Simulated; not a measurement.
# Anharmonic phonons and stability of Be2C (Fm-3m), part 2 of 3

Wanted: self-consistent phonon frequencies, thermal pressure and a stability verdict for Be2C.

DFT PBE, scalar-relativistic, plane waves, PAW.

So far. Step 2 (Probe on a coarse mesh): The start is under -0.23 GPa at this level and looks like an insulator or semiconductor on this mesh. Step 4 (Relaxing to small residual forces and stress): The residual pressure is -0.0037 GPa, small enough for phonons. The relaxed cell has a = 4.328 Å (conventional setting).

The database entry behind the starting cell differs from later determinations by our own check (0.1 to 0.3 % short, probably kX units), so it need not match the best structure at ambient conditions.

### 5. Sampling the crystal at temperature

Harmonic theory ignores how far atoms move; here frames sampled at temperature supply the forces, and the run stops at an error target or a frame limit.

input.yaml

```yaml
crystal:
  lattice:
    - [0.0, 2.1642404807, 2.1642404807]
    - [2.1642404807, 0.0, 2.1642404807]
    - [2.1642404807, 2.1642404807, 0.0]
  atoms:
    - { symbol: Be, position: [0.25, 0.25, 0.25] }
    - { symbol: Be, position: [0.75, 0.75, 0.75] }
    - { symbol: C, position: [0.0, 0.0, 0.0] }
kpoints:
  mp_grid: { grid: [6, 6, 6] }
hamiltonian:
  xc: pbe
scf:
  occupations: { method: fixed }
output:
  stress: true
  eigenvalues: true
phonons:
  method: fd
  dielectric: false
  supercell: [3, 3, 3]
  temperatures: { t_max: 1000, t_step: 50 }
  qpath:
    path:
      - [[0.0, 0.0, 0.0], [0.5, 0.0, 0.5], [0.5, 0.25, 0.75], [0.375, 0.375, 0.75], [0.0, 0.0, 0.0], [0.5, 0.5, 0.5], [0.625, 0.25, 0.625], [0.5, 0.25, 0.75], [0.5, 0.5, 0.5], [0.375, 0.375, 0.75]]
      - [[0.625, 0.25, 0.625], [0.5, 0.0, 0.5]]
    npoints: 10
  self_consistent:
    temperatures: [50.0, 200.0, 400.0, 1200.0]
    max_frames: 128
    max_frequency_error: 2.0
```

The run is started by

```
dft run input.yaml --threads 18 --pin off --max-ram 92160MiB --backend cuda --events-out ev --progress --plain --runs-dir out
```

Numbers of over 12 decimals in the logs are rounded to 6 here.

What it wrote:

```text
[...]
Crystal: 81 atoms, lattice volume = 547.407 Å³
Basis set: ecut = 420 eV, 10777 PW (Γ), exchange–correlation on 128×128×128 points (8 copies of the dense FFT grid, shifted against one another)
Bands: 189, of which v1, the nominal top of the filled ones, is band 108 counted from 1 (107 counted from 0)
Symmetry: 1296 space group operations
k-points: 3 of 8
[...]
SCF iter   1: F=—  HF=-11803.497086 eV  |F-HF|=—  |Δ(HF+E_count)|=         —  Δρ=1.58e-7  dr2=4.65e-11  ethr=1.00e-12  ⟨swp⟩=3.0  Hψ=1268  notcnv=0
[...]
SCF iter   2: F=-11803.497086 eV  HF=-11803.497086 eV  |F-HF|=5.46e-11  |Δ(HF+E_count)|=  1.13e-10  Δρ=8.61e-8  dr2=1.20e-11  ethr=1.00e-12  ⟨swp⟩=3.0  Hψ=1227  notcnv=0
SCF 1 converged in 2 iterations: F = -11803.497086 eV  dr2 = 1.20e-11
[...]
Symmetry: 8 space group operations
k-points: 4 of 8
[...]
SCF iter   2: F=—  HF=-11803.496840 eV  |F-HF|=—  |Δ(HF+E_count)|=   1.46e-5  Δρ=4.20e-5  dr2=1.31e-5  ethr=3.56e-8  ⟨swp⟩=2.0  Hψ=758  notcnv=0  defer=161
[...]
SCF iter   7: F=-11803.497027 eV  HF=-11803.497027 eV  |F-HF|=0.00e0  |Δ(HF+E_count)|=  7.28e-12  Δρ=1.97e-8  dr2=2.04e-12  ethr=1.00e-12  ⟨swp⟩=5.0  Hψ=2086  notcnv=0
SCF 2 converged in 7 iterations: F = -11803.497027 eV  dr2 = 2.04e-12
[...]
SCF iter   7: F=-11803.497047 eV  HF=-11803.497047 eV  |F-HF|=1.82e-12  |Δ(HF+E_count)|=  1.82e-12  Δρ=1.31e-8  dr2=1.09e-12  ethr=1.00e-12  ⟨swp⟩=5.0  Hψ=2662  notcnv=0
SCF 3 converged in 7 iterations: F = -11803.497047 eV  dr2 = 1.09e-12
[...]
── the supercell at rest and the probe, ahead of the frames of phonons at temperature ──
[...]
SCF iter   1: F=—  HF=-11803.493074 eV  |F-HF|=—  |Δ(HF+E_count)|=         —  Δρ=6.52e-4  dr2=3.42e-4  ethr=1.77e-3  ⟨swp⟩=4.5  Hψ=6178  notcnv=0  defer=602
[...]
SCF iter   2: F=—  HF=-11803.496637 eV  |F-HF|=—  |Δ(HF+E_count)|=   3.56e-3  Δρ=3.39e-4  dr2=9.30e-5  ethr=1.58e-7  ⟨swp⟩=2.5  Hψ=2625  notcnv=0  defer=606
SCF iter   3: F=—  HF=-11803.496920 eV  |F-HF|=—  |Δ(HF+E_count)|=   2.83e-4  Δρ=2.82e-5  dr2=2.28e-6  ethr=4.31e-8  ⟨swp⟩=2.0  Hψ=1732  notcnv=0  defer=603
[...]
SCF 1 converged in 6 iterations: F = -11803.497086 eV  dr2 = 2.47e-9
[...]
956.45      962.04 ±  0.53      951.43 ±  0.85
      q 0.0000 0.3333 0.6667, and 11 like it
           402.06      408.20 ±  0.31      393.69 ±  0.43
           467.90      478.20 ±  0.34      463.73 ±  0.41
           528.40      534.10 ±  0.17      522.15 ±  0.20
           553.68      553.58 ±  0.36      549.08 ±  0.35
           677.09      693.85 ±  0.10      679.73 ±  0.26
           700.61      718.83 ±  0.32      701.82 ±  0.47
           727.39      735.62 ±  0.44      724.40 ±  0.48
           745.34      742.74 ±  0.15      737.77 ±  0.22
           852.87      861.99 ±  0.18      851.33 ±  0.22
  at 1200 K
    the largest error of a frequency is 0.11 times what was asked for; the fitted model misses 1.8 % of the forces, every mode counted alike and far frames for less, of frames that it was not fitted to; the frames count as 13.9 of this Gaussian
    softest of the free energy's second derivatives: 330.63 ± 0.54 cm⁻¹ at q 0.6667 0.6667 0.0000; ahead of this temperature's last population 330.62
    the crystal stands in this phase at this temperature, as far as these wave vectors tell
    the ions' mean positions are those at rest
    free energy -437.439038 ± 0.000126 eV a cell, of which vibrations -0.272479; entropy 98.550 ± 0.019 J/(mol·K) of cells
      by the supercell's own 240 modes alone, which lack the rigid motions: not to be laid beside figures on a mesh. There are none: the force constants hold no dipole–dipole term between the supercell's wave vectors
      the supercell's own free energy is the best Gaussian's, an upper bound on the crystal's: what lies beyond it on the fitted surface stands below, to be added
    pressure 9.3379 ± 0.0288 GPa; at rest -0.0416, so that the ions' motion makes +9.3795
      stress (GPa, positive in compression): xx 9.3379 ± 0.0288, yy 9.3379 ± 0.0288, zz 9.3379 ± 0.0288, yz 0.0000 ± 0.0000, xz -0.0000 ± 0.0000, xy -0.0000 ± 0.0000
[...]
beyond the Gaussian, in the hollow that it stands in and those that the ions reach from there, by exact statistics on the surface that is fitted to the frames (rings of 4 beads):
      free energy -0.018031 ± 0.000539 eV a cell
      leaving out a pair of frames, or group of many, changes the fitted energy by up to 0.05 k_B T, T the rings' temperature (one standard deviation); of these ± those of the frequencies lack the bias that few frames leave, and those of the mean squares the mean places' part of it
      pressure +0.4855 ± 0.0276 GPa; with it, by the rings' own mean, 9.8241 ± 0.0294, so that the ions' motion makes +9.8657: by the supercell's own 240 modes alone, as the Gaussian's
      mean square displacement, over the three axes, of site 1 from 0, Be, the most changed: 0.03645 ± 0.00017 Å², of which +0.00479 beyond the Gaussian's
      softest frequency by how far the rings' centres move (above zero always: no sign of whether the crystal stands): 328.45 ± 1.58 cm⁻¹ at q 0.6667 0.6667 0.0000
    frequencies (cm⁻¹; below zero: imaginary; ±: error) of the harmonic crystal, of the Gaussian, of the free energy's second derivatives, each in its own ascending order
      q 0.0000 0.0000 0.0000
           631.15      671.39 ±  0.60      615.79 ±  2.40
           631.15      671.39 ±  0.60      615.79 ±  2.40
           631.15      671.39 ±  0.60      615.79 ±  2.40
           696.37      716.31 ±  1.54      683.45 ±  1.88
           696.37      716.31 ±  1.54      683.45 ±  1.88
           696.37      716.31 ±  1.54      683.45 ±  1.88
      q 0.0000 0.0000 0.3333, and 7 like it
           360.56      359.16 ±  0.12      350.54 ±  0.15
           360.56      359.16 ±  0.12      350.54 ±  0.15
           539.07      564.05 ±  0.22      534.89 ±  0.42
           624.99      642.34 ±  0.35      610.81 ±  0.90
           624.99      642.34 ±  0.35      610.81 ±  0.90
           657.13      697.53 ±  0.64      643.12 ±  0.84
           657.13      697.53 ±  0.64      643.12 ±  0.84
           705.85      705.62 ±  0.33      687.34 ±  0.80
           887.73      901.85 ±  0.56      866.50 ±  2.79
      q 0.0000 0.3333 0.3333, and 5 like it
           346.48      359.72 ±  0.39      330.63 ±  0.54
           346.48      359.72 ±  0.39      330.63 ±  0.54
           501.92      516.14 ±  0.26      477.45 ±  0.43
           626.29      637.15 ±  0.54      611.24 ±  0.66
           626.29      637.15 ±  0.54      611.24 ±  0.66
           660.69      669.48 ±  0.80      650.46 ±  1.25
           709.45      745.92 ±  0.38      702.60 ±  0.80
           709.45      745.92 ±  0.38      702.60 ±  0.80
           956.45      967.15 ±  0.90      937.62 ±  0.99
      q 0.0000 0.3333 0.6667, and 11 like it
           402.06      414.29 ±  0.26      374.71 ±  0.59
           467.90      488.77 ±  0.63      449.34 ±  0.96
           528.40      540.25 ±  0.31      508.37 ±  0.79
           553.68      551.30 ±  0.37      539.43 ±  0.51
           677.09      712.64 ±  0.52      674.80 ±  0.75
           700.61      738.93 ±  0.83      692.85 ±  0.88
           727.39      739.72 ±  0.69      714.76 ±  0.52
           745.34      746.02 ±  0.43      725.26 ±  0.86
           852.87      872.88 ±  0.39      843.26 ±  0.51
```

It took 7.1 min on 1 × NVIDIA GB200 with 18 threads of Arm Neoverse V2, shared host; peak memory 1.6 GiB; 1.7 h of CPU time.

This step gave:

* point group: m-3m
* frames solved: 40
* pressure of the lattice at rest: -0.04157 GPa

50 K; each column in its own order of rank; one wavevector of each set of like ones; translations left out; no LO-TO term. Modes at 50K, by row:

| q1 | q2 | q3 | rank | harmonic (cm⁻¹) | gaussian (cm⁻¹) | gaussian error (cm⁻¹) | hessian (cm⁻¹) | hessian error (cm⁻¹) | path integral (cm⁻¹) | path integral error (cm⁻¹) |
| --- | --- | --- | --- | --- | --- | --- | --- | --- | --- | --- |
| 0 | 0 | 0 | 1 | 631.2 | 646.1 | 0.5 | 636.1 | 0.6 | 636.2 | 1.1 |
| 0 | 0 | 0 | 2 | 631.2 | 646.1 | 0.5 | 636.1 | 0.6 | 636.2 | 1.1 |
| 0 | 0 | 0 | 3 | 631.2 | 646.1 | 0.5 | 636.1 | 0.6 | 636.2 | 1.1 |
| 0 | 0 | 0 | 4 | 696.4 | 703.6 | 0.3 | 697.5 | 1.1 | 697.2 | 0.8 |
| 0 | 0 | 0 | 5 | 696.4 | 703.6 | 0.3 | 697.5 | 1.1 | 697.2 | 0.8 |
| 0 | 0 | 0 | 6 | 696.4 | 703.6 | 0.3 | 697.5 | 1.1 | 697.2 | 0.8 |
| 0 | 0 | 0.3333 | 1 | 360.6 | 360.1 | 0.1 | 358.4 | 0.1 | 358.4 | 0.2 |
| 0 | 0 | 0.3333 | 2 | 360.6 | 360.1 | 0.1 | 358.4 | 0.1 | 358.4 | 0.2 |
| 0 | 0 | 0.3333 | 3 | 539.1 | 548.8 | 0.1 | 542.9 | 0.3 | 542.9 | 0.5 |
| 0 | 0 | 0.3333 | 4 | 625 | 631.4 | 0.2 | 625.4 | 0.3 | 625.3 | 0.5 |
| 0 | 0 | 0.3333 | 5 | 625 | 631.4 | 0.2 | 625.4 | 0.3 | 625.3 | 0.5 |
| 0 | 0 | 0.3333 | 6 | 657.1 | 671.9 | 0.1 | 662 | 0.2 | 661.6 | 0.5 |
| 0 | 0 | 0.3333 | 7 | 657.1 | 671.9 | 0.1 | 662 | 0.2 | 661.6 | 0.5 |
| 0 | 0 | 0.3333 | 8 | 705.9 | 706.2 | 0.2 | 702.9 | 0.4 | 703 | 0.6 |
| 0 | 0 | 0.3333 | 9 | 887.7 | 892.5 | 0.3 | 886.1 | 1.6 | 886 | 0.9 |
| 0 | 0.3333 | 0.3333 | 1 | 346.5 | 351.3 | 0.1 | 345.5 | 0.2 | 345.4 | 0.4 |
| 0 | 0.3333 | 0.3333 | 2 | 346.5 | 351.3 | 0.1 | 345.5 | 0.2 | 345.4 | 0.4 |
| 0 | 0.3333 | 0.3333 | 3 | 501.9 | 507 | 0.1 | 499.6 | 0.1 | 499.1 | 0.4 |
| 0 | 0.3333 | 0.3333 | 4 | 626.3 | 631.1 | 0.2 | 626.1 | 0.3 | 625.7 | 0.3 |
| 0 | 0.3333 | 0.3333 | 5 | 626.3 | 631.1 | 0.2 | 626.1 | 0.3 | 625.7 | 0.3 |
| 0 | 0.3333 | 0.3333 | 6 | 660.7 | 664.1 | 0.2 | 660.5 | 0.4 | 660.7 | 0.7 |
| 0 | 0.3333 | 0.3333 | 7 | 709.5 | 722.6 | 0.1 | 715 | 0.2 | 714.5 | 0.5 |
| 0 | 0.3333 | 0.3333 | 8 | 709.5 | 722.6 | 0.1 | 715 | 0.2 | 714.5 | 0.5 |
| 0 | 0.3333 | 0.3333 | 9 | 956.4 | 960.6 | 0.5 | 955.3 | 0.7 | 955.6 | 0.9 |
| 0 | 0.3333 | 0.6667 | 1 | 402.1 | 406.7 | 0.1 | 399.1 | 0.1 | 399 | 0.5 |
| 0 | 0.3333 | 0.6667 | 2 | 467.9 | 475.9 | 0.2 | 468 | 0.2 | 467.4 | 0.5 |
| 0 | 0.3333 | 0.6667 | 3 | 528.4 | 533.2 | 0.1 | 527.1 | 0.2 | 526.8 | 0.5 |
| 0 | 0.3333 | 0.6667 | 4 | 553.7 | 553.6 | 0.2 | 551.3 | 0.2 | 551.1 | 0.3 |
| 0 | 0.3333 | 0.6667 | 5 | 677.1 | 690.3 | 0.1 | 683.1 | 0.2 | 683.1 | 0.6 |
| 0 | 0.3333 | 0.6667 | 6 | 700.6 | 715 | 0.1 | 706.5 | 0.4 | 706.5 | 0.6 |
| 0 | 0.3333 | 0.6667 | 7 | 727.4 | 734.1 | 0.2 | 728.5 | 0.2 | 728.2 | 0.5 |
| 0 | 0.3333 | 0.6667 | 8 | 745.3 | 743.3 | 0.2 | 740.8 | 0.2 | 740.9 | 0.3 |
| 0 | 0.3333 | 0.6667 | 9 | 852.9 | 860.3 | 0.2 | 855 | 0.3 | 855 | 0.6 |

200 K; each column in its own order of rank; one wavevector of each set of like ones; translations left out; no LO-TO term. Modes at 200K, by row:

| q1 | q2 | q3 | rank | harmonic (cm⁻¹) | gaussian (cm⁻¹) | gaussian error (cm⁻¹) | hessian (cm⁻¹) | hessian error (cm⁻¹) | path integral (cm⁻¹) | path integral error (cm⁻¹) |
| --- | --- | --- | --- | --- | --- | --- | --- | --- | --- | --- |
| 0 | 0 | 0 | 1 | 631.2 | 646.5 | 0.4 | 634.4 | 0.4 | 633.4 | 1.1 |
| 0 | 0 | 0 | 2 | 631.2 | 646.5 | 0.4 | 634.4 | 0.4 | 633.4 | 1.1 |
| 0 | 0 | 0 | 3 | 631.2 | 646.5 | 0.4 | 634.4 | 0.4 | 633.4 | 1.1 |
| 0 | 0 | 0 | 4 | 696.4 | 703.8 | 0.2 | 696.5 | 1.3 | 695.4 | 0.8 |
| 0 | 0 | 0 | 5 | 696.4 | 703.8 | 0.2 | 696.5 | 1.3 | 695.4 | 0.8 |
| 0 | 0 | 0 | 6 | 696.4 | 703.8 | 0.2 | 696.5 | 1.3 | 695.4 | 0.8 |
| 0 | 0 | 0.3333 | 1 | 360.6 | 360.1 | 0.1 | 358.1 | 0.1 | 358 | 0.1 |
| 0 | 0 | 0.3333 | 2 | 360.6 | 360.1 | 0.1 | 358.1 | 0.1 | 358 | 0.1 |
| 0 | 0 | 0.3333 | 3 | 539.1 | 549.1 | 0.1 | 542.3 | 0.2 | 541.6 | 0.4 |
| 0 | 0 | 0.3333 | 4 | 625 | 631.6 | 0.2 | 624.5 | 0.4 | 624.2 | 0.5 |
| 0 | 0 | 0.3333 | 5 | 625 | 631.6 | 0.2 | 624.5 | 0.4 | 624.2 | 0.5 |
| 0 | 0 | 0.3333 | 6 | 657.1 | 672.5 | 0.1 | 660.6 | 0.1 | 660 | 0.6 |
| 0 | 0 | 0.3333 | 7 | 657.1 | 672.5 | 0.1 | 660.6 | 0.1 | 660 | 0.6 |
| 0 | 0 | 0.3333 | 8 | 705.9 | 706.1 | 0.2 | 702.2 | 0.6 | 701.5 | 0.6 |
| 0 | 0 | 0.3333 | 9 | 887.7 | 892.5 | 0.2 | 884.9 | 1 | 884 | 0.8 |
| 0 | 0.3333 | 0.3333 | 1 | 346.5 | 351.5 | 0.1 | 344.8 | 0.1 | 344.4 | 0.4 |
| 0 | 0.3333 | 0.3333 | 2 | 346.5 | 351.5 | 0.1 | 344.8 | 0.1 | 344.4 | 0.4 |
| 0 | 0.3333 | 0.3333 | 3 | 501.9 | 507.3 | 0.2 | 498.6 | 0.2 | 497.5 | 0.5 |
| 0 | 0.3333 | 0.3333 | 4 | 626.3 | 631.2 | 0.1 | 625.3 | 0.1 | 625.2 | 0.2 |
| 0 | 0.3333 | 0.3333 | 5 | 626.3 | 631.2 | 0.1 | 625.3 | 0.1 | 625.2 | 0.2 |
| 0 | 0.3333 | 0.3333 | 6 | 660.7 | 664.2 | 0.2 | 660 | 0.3 | 659.9 | 0.3 |
| 0 | 0.3333 | 0.3333 | 7 | 709.5 | 723.1 | 0.2 | 713.9 | 0.2 | 713.8 | 0.6 |
| 0 | 0.3333 | 0.3333 | 8 | 709.5 | 723.1 | 0.2 | 713.9 | 0.2 | 713.8 | 0.6 |
| 0 | 0.3333 | 0.3333 | 9 | 956.4 | 960.7 | 0.3 | 954.3 | 0.4 | 954.1 | 0.9 |
| 0 | 0.3333 | 0.6667 | 1 | 402.1 | 407 | 0.1 | 398.1 | 0.2 | 397.8 | 0.6 |
| 0 | 0.3333 | 0.6667 | 2 | 467.9 | 476.1 | 0.1 | 467.1 | 0.2 | 466.6 | 0.4 |
| 0 | 0.3333 | 0.6667 | 3 | 528.4 | 533.4 | 0.2 | 526.1 | 0.2 | 526.2 | 0.7 |
| 0 | 0.3333 | 0.6667 | 4 | 553.7 | 553.7 | 0.2 | 550.9 | 0.2 | 550.7 | 0.3 |
| 0 | 0.3333 | 0.6667 | 5 | 677.1 | 690.8 | 0.1 | 682.2 | 0.1 | 681.6 | 0.5 |
| 0 | 0.3333 | 0.6667 | 6 | 700.6 | 715.5 | 0.1 | 705.3 | 0.4 | 704.7 | 0.7 |
| 0 | 0.3333 | 0.6667 | 7 | 727.4 | 734.2 | 0.2 | 727.5 | 0.2 | 726.6 | 0.5 |
| 0 | 0.3333 | 0.6667 | 8 | 745.3 | 743.1 | 0.1 | 740.2 | 0.2 | 739.6 | 0.4 |
| 0 | 0.3333 | 0.6667 | 9 | 852.9 | 860.6 | 0.2 | 854.2 | 0.3 | 854.2 | 0.8 |

400 K; each column in its own order of rank; one wavevector of each set of like ones; translations left out; no LO-TO term. Modes at 400K, by row:

| q1 | q2 | q3 | rank | harmonic (cm⁻¹) | gaussian (cm⁻¹) | gaussian error (cm⁻¹) | hessian (cm⁻¹) | hessian error (cm⁻¹) | path integral (cm⁻¹) | path integral error (cm⁻¹) |
| --- | --- | --- | --- | --- | --- | --- | --- | --- | --- | --- |
| 0 | 0 | 0 | 1 | 631.2 | 649.9 | 0.6 | 629.7 | 0.7 | 630.2 | 1.6 |
| 0 | 0 | 0 | 2 | 631.2 | 649.9 | 0.6 | 629.7 | 0.7 | 630.2 | 1.6 |
| 0 | 0 | 0 | 3 | 631.2 | 649.9 | 0.6 | 629.7 | 0.7 | 630.2 | 1.6 |
| 0 | 0 | 0 | 4 | 696.4 | 705.1 | 0.3 | 693.2 | 0.9 | 693.3 | 1.3 |
| 0 | 0 | 0 | 5 | 696.4 | 705.1 | 0.3 | 693.2 | 0.9 | 693.3 | 1.3 |
| 0 | 0 | 0 | 6 | 696.4 | 705.1 | 0.3 | 693.2 | 0.9 | 693.3 | 1.3 |
| 0 | 0 | 0.3333 | 1 | 360.6 | 360.2 | 0.1 | 357 | 0.1 | 356.8 | 0.2 |
| 0 | 0 | 0.3333 | 2 | 360.6 | 360.2 | 0.1 | 357 | 0.1 | 356.8 | 0.2 |
| 0 | 0 | 0.3333 | 3 | 539.1 | 551.3 | 0.3 | 540.2 | 0.3 | 540 | 0.9 |
| 0 | 0 | 0.3333 | 4 | 625 | 632.9 | 0.1 | 621.4 | 0.3 | 620.6 | 0.6 |
| 0 | 0 | 0.3333 | 5 | 625 | 632.9 | 0.1 | 621.4 | 0.3 | 620.6 | 0.6 |
| 0 | 0 | 0.3333 | 6 | 657.1 | 675.8 | 0.2 | 656 | 0.3 | 656 | 1 |
| 0 | 0 | 0.3333 | 7 | 657.1 | 675.8 | 0.2 | 656 | 0.3 | 656 | 1 |
| 0 | 0 | 0.3333 | 8 | 705.9 | 705.8 | 0.2 | 699.3 | 0.6 | 699.2 | 0.7 |
| 0 | 0 | 0.3333 | 9 | 887.7 | 894 | 0.3 | 881.3 | 1.4 | 881 | 1.2 |
| 0 | 0.3333 | 0.3333 | 1 | 346.5 | 352.8 | 0.1 | 341.9 | 0.2 | 341.4 | 0.6 |
| 0 | 0.3333 | 0.3333 | 2 | 346.5 | 352.8 | 0.1 | 341.9 | 0.2 | 341.4 | 0.6 |
| 0 | 0.3333 | 0.3333 | 3 | 501.9 | 508.6 | 0.1 | 494.5 | 0.2 | 493.4 | 1 |
| 0 | 0.3333 | 0.3333 | 4 | 626.3 | 632.3 | 0.1 | 622.5 | 0.1 | 622.4 | 0.6 |
| 0 | 0.3333 | 0.3333 | 5 | 626.3 | 632.3 | 0.1 | 622.5 | 0.1 | 622.4 | 0.6 |
| 0 | 0.3333 | 0.3333 | 6 | 660.7 | 665 | 0.5 | 658 | 0.6 | 657.6 | 0.8 |
| 0 | 0.3333 | 0.3333 | 7 | 709.5 | 726.1 | 0.2 | 710.7 | 0.3 | 710.5 | 0.9 |
| 0 | 0.3333 | 0.3333 | 8 | 709.5 | 726.1 | 0.2 | 710.7 | 0.3 | 710.5 | 0.9 |
| 0 | 0.3333 | 0.3333 | 9 | 956.4 | 962 | 0.5 | 951.4 | 0.8 | 951.4 | 1 |
| 0 | 0.3333 | 0.6667 | 1 | 402.1 | 408.2 | 0.3 | 393.7 | 0.4 | 393.2 | 0.7 |
| 0 | 0.3333 | 0.6667 | 2 | 467.9 | 478.2 | 0.3 | 463.7 | 0.4 | 463.4 | 0.7 |
| 0 | 0.3333 | 0.6667 | 3 | 528.4 | 534.1 | 0.2 | 522.1 | 0.2 | 522 | 0.7 |
| 0 | 0.3333 | 0.6667 | 4 | 553.7 | 553.6 | 0.4 | 549.1 | 0.3 | 548.8 | 0.4 |
| 0 | 0.3333 | 0.6667 | 5 | 677.1 | 693.8 | 0.1 | 679.7 | 0.3 | 679.3 | 0.6 |
| 0 | 0.3333 | 0.6667 | 6 | 700.6 | 718.8 | 0.3 | 701.8 | 0.5 | 701.4 | 1.1 |
| 0 | 0.3333 | 0.6667 | 7 | 727.4 | 735.6 | 0.4 | 724.4 | 0.5 | 724.6 | 1 |
| 0 | 0.3333 | 0.6667 | 8 | 745.3 | 742.7 | 0.1 | 737.8 | 0.2 | 736.6 | 0.6 |
| 0 | 0.3333 | 0.6667 | 9 | 852.9 | 862 | 0.2 | 851.3 | 0.2 | 851 | 0.8 |

(Part 2 of 3 ends here.)

[Logs are printed without paths, hosts, clocks, repeated set-up lines and the standing remarks that a program may print on its own settings, such as how far it seeks lower states.]

[Hosts, paths, dates, database ids (printed as entryN), source tags and the programs' standing remarks are cut or masked in the printed files.]

[A step with changed settings may run another functional than the one named; its input shows which.]
